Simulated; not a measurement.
# GaN (F-43m): H_i (bond centre, by N), q = −1, part 2 of 2

One charge state (−1) of a hydrogen interstitial in GaN (F-43m), run in a cell of 54 host atoms with 1 H put in.

Plane-wave PAW DFT, r2SCAN; relaxation and single points of a defect supercell at fixed charge in a uniform background.

So far: Starting point; Geometry, r2SCAN.

## (3) Levels and charges at this geometry

Level of this step: plane-wave PAW DFT, r2SCAN; single point of a charged defect supercell on the structure relaxed with r2SCAN; PAW set soft_1.

This run also reports how far each state near the gap is spread.

File qm1.point/input.yaml:

```yaml
crystal:
  checkpoint: "../qm1.relax.run"
  host: checkpoint
total_charge: -1
basis:
  ecutwfc: 500
  xc_grid: 2
hamiltonian:
  xc: r2scan
  pseudopotentials: { kind: paw, paw: { folder: soft_1 } }
kpoints:
  mp_grid: { grid: [2, 2, 2], shift: [0.5, 0.5, 0.5] }
scf:
  occupations: { method: fixed }
  max_iter: 60
output:
  forces: true
  eigenvalues: true
  charged_corrections:
    epsilon: 6.0
    static_epsilon: 10.56
    defect_position: [0.375, 0.541667, 0.375]
  eigenstates: { localisation: true }
  populations: true
  band_densities: [{ bands: [v1, v1] }, { bands: [c1, c1] }]
  write_density: true
  write_potential: true
  volumetric_format: npy
checkpoint:
  read: "../qm1.relax.run"
  write: "../qm1.point.run"
  compress: false
  write_wavefunctions: false
  write_every: 100000
```

Command:

```
> dft run input.yaml --threads 4 --pin off --max-ram 15073MiB --backend cpu --events-out ev --progress --plain --runs-dir out
```

Numbers of over 12 decimals in the logs are rounded to 6 here.

What it wrote:

```text
[...]
crystal.checkpoint: the structure is that of <dir>, a `relax` run, at its step 9: its result, under r2scan at a charge of -1 e; 55 atoms read, 0 with a starting moment; crystal.structure_sha256 for this input is
[...]
Crystal: 55 atoms, lattice volume = 614.353 Å³
Basis set: ecut = 500 eV, 15593 PW (Γ), exchange–correlation on 144×144×144 points (8 copies of the dense FFT grid, shifted against one another)
Bands: 299, of which v1, the nominal top of the filled ones, is band 244 counted from 1 (243 counted from 0)
Symmetry: 1 space group operations
[...]
k-points: 4 of 8 (time reversal used)
[...]
SCF iter   1: F=—  HF=-112762.064754 eV  |F-HF|=—  |Δ(HF+E_count)|=         —  Δρ=1.48e-6  dr2=1.63e-8  dr2_τ=3.06e-10  ethr=1.06e-11  ⟨swp⟩=3.0  Hψ=2943  notcnv=0
[...]
SCF iter   2: F=-112762.064754 eV  HF=-112762.064754 eV  |F-HF|=2.44e-9  |Δ(HF+E_count)|=   3.78e-9  Δρ=1.02e-6  dr2=7.62e-9  dr2_τ=1.24e-10  ethr=3.35e-12  ⟨swp⟩=6.2  Hψ=5556  notcnv=0
SCF 1 converged in 2 iterations: F = -112762.064754 eV  dr2 = 7.62e-9
[...]
SCF converged after 2 iterations
Free energy (F): -112762.064754 eV
[...]
Internal energy: -112762.064754 eV  (E = F + TS)
E sigma→0 (E₀):  -112762.064754 eV
Fermi energy:    12.796191 eV
[...]
--- Forces (eV/Å), atoms counted from 1 ---
  atom   1  Ga     0.00203402    -0.00056436    -0.00083106
  atom   2  N      0.00226805    -0.00154441     0.00231001
  [... 13 atoms left out ...]
  atom  16  N     -0.00460032     0.00239842    -0.00456638
  atom  17  Ga    -0.00187082    -0.00462501     0.00456821
  [... 9 atoms left out ...]
  atom  27  Ga     0.00271276     0.01616043     0.00891017
  atom  28  N      0.01700421    -0.00961450     0.00155726
  atom  29  Ga    -0.01728046    -0.00643121     0.01056927
  [... 2 atoms left out ...]
  atom  32  N     -0.00335343     0.00375307    -0.00228953
  atom  33  Ga     0.00620021    -0.00464883     0.00444799
  atom  34  N     -0.00610411     0.00356023    -0.00212876
  [... 10 atoms left out ...]
  atom  45  Ga     0.00595965    -0.00770743    -0.01341462
  [... 9 atoms left out ...]
  atom  55  H     -0.01260214     0.01203277    -0.00909553
  max |Σ_I F_I| component: 2.80e-3 eV/Å
--- Charged-cell corrections in eV (Makov–Payne, q = -1.000 e, ε = 6.000 of the electrons, 10.560 with the ions) ---
[...]
E_corr1          = +0.407697  (monopole, q²α_M/2εL)
  F Makov-Payne    = n/a  (the rows are of the electrons' constant alone; dft place-levels tells what screens the charge)
[...]
--- Band table (eV) ---
[...]
[... further k-points left out ...]
--- Löwdin populations: 55 sites ---
  site symbol       q [e]
     0     Ga     12.1827
     1      N      5.8181
  [... 13 atoms left out ...]
    15      N      5.8161
    16     Ga     12.1801
  [... 9 atoms left out ...]
    26     Ga     12.1733
    27      N      5.8180
    28     Ga     12.1760
  [... 2 atoms left out ...]
    31      N      5.8161
    32     Ga     12.5549
    33      N      5.8160
  [... 10 atoms left out ...]
    44     Ga     12.1759
  [... 9 atoms left out ...]
    54      H      0.8029
  spilling = 0.001720 (of n_electrons = 488.000000)
--- Band densities, each state counted as filled ---
  window                                       electrons  max residual (eV)  cut levels
  bands: [v1, v1]                               2.000000             3.5e-9           0
  bands: [c1, c1]                               2.000000             3.9e-5           0
```

It took 55 s on 4 threads of Arm Neoverse V2, shared host; peak memory 4.3 GiB; 3.7 min of CPU time.

States next to the filling edge at the first k-point, on the run's own zero (eigenstates.tsv). The participation number counts the atoms that a state is spread over, of 55; bands count from 0.

```csv
spin,band,energy (eV),occupation,participation,largest share on,share
both,238,8.737,2.00,29.7,N40,0.07
both,239,8.934,2.00,35.6,N24,0.05
both,240,8.937,2.00,33.2,N22,0.07
both,241,9.351,2.00,35.3,N54,0.04
both,242,9.385,2.00,34.8,N24,0.04
both,243,12.079,2.00,36.6,H55,0.07
both,244,12.908,0.00,14.7,Ga33,0.16
both,245,13.904,0.00,51.7,Ga27,0.03
both,246,14.055,0.00,49.6,Ga33,0.04
both,247,14.082,0.00,49.7,Ga7,0.03
both,248,14.197,0.00,48.4,Ga5,0.03
```

Under r2SCAN at the first k-point of a 2×2×2 shifted mesh, the highest filled state is spread over 37 of 55 atoms, and the lowest empty one, 0.83 eV above it, is spread over 15 of 55 atoms.

Valence electrons by atom (Löwdin), nearest atoms first, with the excess over far atoms of the same element, which can also hold differences between inequivalent host sites (the log counts sites from 0):

```csv
atom,distance from the centre (Å),electrons,excess
H55,0.52,0.803,-
Ga33,1.19,12.555,0.370
N28,1.57,5.818,0.000
Ga29,2.54,12.176,-0.008
Ga45,2.54,12.176,-0.009
Ga27,2.55,12.173,-0.011
N16,2.56,5.816,-0.002
N32,2.56,5.816,-0.002
```

Smooth density of the highest filled band in the bc plane at fractional x = 0.375, through the centre, with atoms of Ga and N and H within 0.45 Å of it.

Ten even steps from '_' (0.00 Å⁻³) to '@' (0.16 Å⁻³), each cell a mean:
```
______________________________________________________
______________________________________________________
______________________________________________________
______________________________________________________
__....________________________________________________
______________________________________________________
______________________________________________________
______________________________________________________
______________________________________________________
______________________________________________________
______________________________________________________
__________________..::______....______________________
__________________::%%++__..::--::____--::__..________
__....______________**%%::..==**++::__--##::....______
____________________..::....**@@@@++..__--==__________
__________________________..++@@@@++::____..__________
____________________________--**%%++....______________
____________________________..--++++::..______________
______________________________......__________________
______________________________________....____________
______________________________________--##--__________
______________________________________::++::__________
____________________________________________..________
____________________________________________....______
```
Columns run along b (9.5 Å), rows up along c (9.5 Å). Atoms in or near the plane, at fractional coordinates: Ga at (0.01, 0.00), N at (0.09, 0.08), Ga at (0.01, 0.33), N at (0.08, 0.42), Ga at (0.00, 0.67), N at (0.08, 0.75), Ga at (0.34, 0.00), N at (0.42, 0.08), Ga at (0.32, 0.33), Ga at (0.32, 0.68), N at (0.42, 0.75), Ga at (0.67, 0.00), N at (0.76, 0.07), Ga at (0.69, 0.32) and more.

Smooth density of the lowest empty band in the bc plane at fractional x = 0.375, through the centre, with atoms of Ga and N and H within 0.45 Å of it.

Values in Å⁻³, 13 rows by 16 columns, each cell a mean:
```
0.002 0.002 0.001 0.001 0.002 0.001 0.002 0.001 0.000 0.002 0.001 0.002 0.002 0.003 0.005 0.003
0.002 0.001 0.002 0.004 0.003 0.001 0.002 0.001 0.001 0.001 0.001 0.002 0.002 0.002 0.002 0.001
0.004 0.013 0.003 0.003 0.004 0.003 0.017 0.011 0.001 0.002 0.001 0.010 0.014 0.003 0.002 0.001
0.002 0.006 0.005 0.001 0.003 0.002 0.005 0.013 0.002 0.002 0.002 0.002 0.012 0.007 0.002 0.003
0.002 0.001 0.001 0.001 0.002 0.002 0.001 0.002 0.001 0.002 0.001 0.002 0.001 0.002 0.002 0.001
0.002 0.001 0.001 0.002 0.003 0.001 0.001 0.002 0.003 0.002 0.002 0.002 0.001 0.001 0.001 0.001
0.003 0.007 0.002 0.002 0.005 0.009 0.023 0.003 0.011 0.009 0.002 0.007 0.011 0.006 0.002 0.000
0.003 0.013 0.006 0.001 0.001 0.002 0.024 0.006 0.032 0.046 0.017 0.005 0.022 0.018 0.005 0.001
0.002 0.002 0.002 0.001 0.002 0.001 0.002 0.002 0.028 0.064 0.026 0.004 0.005 0.005 0.002 0.002
0.001 0.002 0.003 0.004 0.004 0.002 0.001 0.002 0.008 0.026 0.023 0.005 0.004 0.008 0.005 0.002
0.002 0.005 0.002 0.003 0.003 0.002 0.003 0.001 0.002 0.003 0.003 0.003 0.006 0.007 0.007 0.003
0.002 0.026 0.017 0.001 0.003 0.002 0.015 0.013 0.002 0.002 0.001 0.007 0.020 0.007 0.003 0.003
0.001 0.005 0.011 0.002 0.002 0.001 0.003 0.008 0.002 0.002 0.002 0.002 0.007 0.017 0.004 0.002
```
Columns run along b (9.5 Å), rows up along c (9.5 Å). Atoms in or near the plane, at fractional coordinates: Ga at (0.01, 0.00), N at (0.09, 0.08), Ga at (0.01, 0.33), N at (0.08, 0.42), Ga at (0.00, 0.67), N at (0.08, 0.75), Ga at (0.34, 0.00), N at (0.42, 0.08), Ga at (0.32, 0.33), Ga at (0.32, 0.68), N at (0.42, 0.75), Ga at (0.67, 0.00), N at (0.76, 0.07), Ga at (0.69, 0.32) and more.

Electrostatic potential energy in the bc plane at fractional x = 0.375, through the centre, with atoms of Ga and N and H within 0.45 Å of it. With pseudopotentials it is smooth inside the atoms' cores, unlike the true potential.

Values in eV, 13 rows by 16 columns, each cell a mean:
```
 26   3  11  10   8  28   9   8  12   5  22  17   5  12   8  15
  3   3  11  12  10   5   2   9  12  12   7   2   7  12  13   9
 -2 -22   1   8   7   7 -18  -9  10   9  10 -11 -17   7   9   9
  5 -11  -8   2  15  10  -6 -18   2   4  11   0 -16  -3   3  14
 27   4  11   7  17  31   4  10  10   7  33  17   6  11   5  27
  7   3  11  13   8   5   3  10  13  10   7   6   5  12  11   6
  0  -9   9  12  10  -8  -2  10  13  13  12  -1  -8  10  12  12
  0 -22 -11   4   6   0  -3  -9  -1   6   6   0 -23 -11   4   6
 21   3   6   4  25  25   4   9   7   4  24  15   3   5   3  27
 17   3  10  10   6  16   3  10  13  10  10  18   2  11   9   7
  4  -1  10  12  11   7  -2   8  13  13  11   3   3  11  12  11
  2 -25 -12   8   5   6 -19 -20   6   5   7  -4 -24  -2   7   6
 12  -2  -6   3  15  18   1  -6   4   8  24   6  -7  -6   3  21
```
Columns run along b (9.5 Å; values clipped at the 3rd and 97th percentile), rows up along c (9.5 Å). Atoms in or near the plane, at fractional coordinates: Ga at (0.01, 0.00), N at (0.09, 0.08), Ga at (0.01, 0.33), N at (0.08, 0.42), Ga at (0.00, 0.67), N at (0.08, 0.75), Ga at (0.34, 0.00), N at (0.42, 0.08), Ga at (0.32, 0.33), Ga at (0.32, 0.68), N at (0.42, 0.75), Ga at (0.67, 0.00), N at (0.76, 0.07), Ga at (0.69, 0.32) and more.

From the caveats of place-levels on the r2SCAN run of this state at a 2×2×2 shifted mesh, each cut to its opening words:

- charge −1: it parts from the run at its places by a charge that spreads by about 1.8 Å along one vector (1.3 Å or more is wide), by its potential at epsilon 6, taken for [...]
- charge −1: a band-filling correction moves a carrier to the host's band edge, which changes its energy by -1.799 eV
- charge −1: the far atoms show a dipole or second moment of the defect's charge, for which the correction takes or leaves out 0.088 eV: further moments aren't read, and [...]
- charge −1: its displacements don't fall off away from the defect: farther atoms stand 0.021 Å off the host's places

## (4) Results

```yaml
charge: −1
total_moment: none, the run has no spin polarisation
energy_gained_in_the_first_finished_relaxation_of_this_state_as_set_up: 11.39 eV, from the start as set up
largest_displacement_from_the_places_given_at_the_start: 0.59 Å
neighbours_of_h55: N 1.05, Ga 1.71, Ga 2.23, Ga 2.23, Ga 2.23, N 2.93, N 2.93, N 2.94 Å
highest_filled_state_at_the_first_k_point: spread over 37 of 55 atoms
lowest_empty_state_at_the_first_k_point: 0.83 eV above it, spread over 15 of 55 atoms
```

What this shows: At charge −1 the cell relaxes by 11.39 eV from its start (a figure that depends in part on that start) in its first finished relaxation; after the last one (r2SCAN) atoms stand up to 0.59 Å from the places given at the start; at the first k-point the highest filled state is spread over 37 of 55 atoms and the lowest empty one lies 0.83 eV above it. place-levels (r2SCAN) holds charge −1 at 0 μB (lowest) and 2 μB (0.12 eV over the lowest), and puts (0/−1) at 2.17 eV (with band filling) (no change of the lowest state) above the valence top, with a gap of 2.17 eV. The energy fell by 11.392 eV from the randomly displaced start; against the sites as typed, N28 ends farthest off, by 0.59 Å, once the mean shift is taken out. Against a neutral run at the same places, place-levels reads the difference in charge as wide (1.78 Å where it is widest against the cell, wide from 1.35 Å); the carrier so read can be that of either run. Under r2SCAN at a 2×2×2 shifted mesh, the place-levels run that reads this state adds a band-filling term of -1.80 eV, which it does where it finds carriers beyond a band edge of the host. What this leaves open: r2SCAN makes the gap too small and tends to spread out bound carriers.

[Logs are printed without paths, hosts, clocks, repeated set-up lines and the standing remarks that a program may print on its own settings, such as how far it seeks lower states.]

[Hosts, paths, dates, database ids (printed as entryN), source tags and the programs' standing remarks are cut or masked in the printed files.]

[A defect's name tells the site on which it was built; relaxed atoms can leave that site.]

[For some hosts the program warned that the k-mesh of the response run may be too coarse for force constants and the static dielectric constant; such warnings are not shown here.]
